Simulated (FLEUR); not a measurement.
## EuO: largest sphere moment, antiferro q=(0,0,1/2) +- against volume factor, fitted and tested on a withheld row

System: EuO, 1 Eu and 1 O in the cell, space group Fm-3m. From the study “EuO: magnetism against the volume”.

Method: PBE with U = 6 eV on Eu f; all-electron FLAPW, Dirac cores, scalar-relativistic bands (FLEUR MaX-R8.1). Settings shared by all rows: kmax 3.66 1/bohr, hist occupations, smearing width 0.05 eV. The opposed order is one of several, taken for its small cell; another can lie lower, so the scan does not name the ground state. Atoms were not relaxed at any point.

The table, with one value held back:

```csv
volume factor,"largest sphere moment, antiferro q=(0,0,1/2) +- (μB)"
0.88,6.90444
0.91,6.91396
0.94,6.92170
0.97,6.92824
1,6.93381
1.03,6.93861
1.06,?
1.09,6.94641
1.12,6.94957
```

Q: Fit the rows given and predict the largest sphere moment, antiferro q=(0,0,1/2) +- at volume factor = 1.06.

**Law.** No simple law fixes this dependence; over a few percent of strain it is smooth while the state stays the same, so an empirical parabola in s = factor − 1 is fitted. In symbols, y = c0 + c1 s + c2 s², with largest sphere moment, antiferro q=(0,0,1/2) +- in μB.

**Fit.** Least squares on 8 rows gives c0 = 6.93399, c1 = 0.184149 and c2 = -0.47847.

```
volume factor      s  computed       fit  computed − fit
         0.88  -0.12   6.90444  6.905002       -0.000562
         0.91  -0.09   6.91396  6.913541        0.000419
         0.94  -0.06   6.92170  6.921219        0.000481
         0.97  -0.03   6.92824  6.928035        0.000205
            1      0   6.93381  6.933990       -0.000180
         1.03   0.03   6.93861  6.939084       -0.000474
         1.09   0.09   6.94641  6.946688       -0.000278
         1.12   0.12   6.94957  6.949198        0.000372
```

At s = 0 the slope is 0.00184 μB for each percent of the factor.

**Prediction.** At volume factor = 1.06, s = 0.06, so the law predicts 6.943316 μB. The computed value is 6.94278 μB, 0.000536 below the prediction (under 0.1 % of it). The row lies between fitted rows, so this is an interpolation. The miss is 1.4 times the rms residual of the fit, 0.000393.

Wall times in the study that this comes from, which may hold more runs than are used here (FLEUR, SCF, PBE+U, LAPW, spin-polarised, EuO), all on 8 MPI ranks of Arm Neoverse N1, shared host:

| atoms | k-mesh | runs | wall time |
| --- | --- | --- | --- |
| 2 | 8×8×8 | 9 | 15 to 17 s each |
| 4 | 8×8×4 | 9 | 58 to 77 s each |

[Logs and program files are shortened in this print: banners, set-up blocks, solver, clock and traceback lines can be left out without a mark of their own.]

[Logs are printed without paths, hosts, clocks, repeated set-up lines and the standing remarks that a program may print on its own settings, such as how far it seeks lower states.]

[Hosts, paths, dates, database ids (printed as entryN), source tags and the programs' standing remarks are cut or masked in the printed files.]

[Where a cell is said to come from a database of computed structures, the database is the Materials Project.]
